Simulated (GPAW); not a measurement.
The S K edge of atom 2 in NaTiS2 (P-3m1), with 3 Ti at 2.50 Å and 3 Na at 2.83 Å (distorted trigonal prismatic, site symmetry 3m), was computed in 2 ways: excited-electron core hole (neutral cell) and no core hole. Program and functional: GPAW, LDA, Gaussian full width 0.9 eV up to 4 eV, rising linearly to 3.5 eV at 25 eV; cells of 4 and 16 atoms (the run without a hole in the smaller).

Each run is counted from its own lowest empty level or Fermi level and scaled to a mean of 1 over its first 20 eV.

| E (eV) | run 1 | run 2 |
| --- | --- | --- |
| -2.00 | 0.00 | 0.00 |
| -1.25 | 0.00 | 0.00 |
| -0.50 | 0.07 | 0.06 |
| 0.25 | 0.62 | 0.65 |
| 1.00 | 0.69 | 0.84 |
| 1.75 | 1.16 | 0.92 |
| 2.50 | 0.94 | 1.61 |
| 3.25 | 0.47 | 0.36 |
| 4.00 | 1.10 | 0.56 |
| 4.75 | 1.00 | 0.95 |
| 5.50 | 1.16 | 0.86 |
| 6.25 | 1.20 | 0.93 |
| 7.00 | 1.26 | 1.09 |
| 7.75 | 1.44 | 1.31 |
| 8.50 | 1.52 | 1.48 |
| 9.25 | 1.35 | 1.47 |
| 10.00 | 1.12 | 1.30 |
| 10.75 | 0.98 | 1.10 |
| 11.50 | 0.95 | 1.00 |
| 12.25 | 0.99 | 1.03 |
| 13.00 | 0.99 | 1.13 |
| 13.75 | 0.91 | 1.12 |
| 14.50 | 0.84 | 1.00 |
| 15.25 | 0.81 | 0.89 |
| 16.00 | 0.81 | 0.83 |
| 16.75 | 0.83 | 0.82 |
| 17.50 | 0.87 | 0.85 |
| 18.25 | 0.91 | 0.89 |
| 19.00 | 0.95 | 0.92 |
| 19.75 | 0.97 | 0.95 |
| 20.50 | 0.94 | 0.97 |
| 21.25 | 0.87 | 0.94 |
| 22.00 | 0.80 | 0.88 |
| 22.75 | 0.75 | 0.81 |
| 23.50 | 0.72 | 0.75 |
| 24.25 | 0.71 | 0.71 |
| 25.00 | 0.72 | 0.69 |
| 25.75 | 0.73 | 0.69 |
| 26.50 | 0.72 | 0.69 |
| 27.25 | 0.71 | 0.68 |
| 28.00 | 0.71 | 0.67 |
| 28.75 | 0.72 | 0.65 |
| 29.50 | 0.76 | 0.63 |
| 30.25 | 0.86 | 0.65 |
| 31.00 | 1.00 | 0.70 |
| 31.75 | 1.15 | 0.80 |

Which run is which?

Run 1: excited-electron core hole (neutral cell) (area from −2 to 6 eV 5.6, main maxima 0.6 eV (0.77), 2.0 eV (1.35), 4.1 eV (1.12), 8.4 eV (1.53) and 12.6 eV (1.00)). Run 2: no core hole (area from −2 to 6 eV 5.2, main maxima 0.7 eV (0.92), 2.4 eV (1.67), 8.9 eV (1.50), 13.3 eV (1.14) and 20.4 eV (0.97)). With each curve scaled to its own mean, the area from −2 to 6 eV with the hole is 5.6 against 5.2, and the centre of weight from −1 to 20 eV moves by -0.2 eV (first and strongest maxima below 20 eV: 0.7 eV (0.92), 2.4 eV (1.67), 8.9 eV (1.50) and 13.3 eV (1.14) without the hole, 0.6 eV (0.77), 2.0 eV (1.35), 4.1 eV (1.12) and 8.4 eV (1.53) with it); the shape changes all the same, by 18 % r.m.s.

Wall times of the underlying runs (GPAW, LDA, NaTiS2, cutoff 500 eV), all on 4 MPI ranks of Arm Neoverse V2, shared host:

| run | atoms | k-mesh | spectrum's k-mesh | empty bands | core hole | wall time |
| --- | --- | --- | --- | --- | --- | --- |
| SCF | 4 | 8×8×4 | – | – | – | 21 s |
| core-level spectrum | 4 | 11×11×5 | 10×10×5 | 52 | – | 2.1 min |
| core-level spectrum | 16 | 4×4×4 | 5×5×5 | 198 | XCH | 20 min |

[Hosts, paths, dates, database ids (printed as entryN), source tags and the programs' standing remarks are cut or masked in the printed files.]

[Lists of maxima count a maximum above −3 eV only where it reaches 4 % of the highest in the window and stands out from its surroundings by 2 % of it (1.5 % where it reaches 55 %); shoulders and weaker maxima are passed over, and of the rest the first, up to two pre-edge ones and the few strongest are named.]
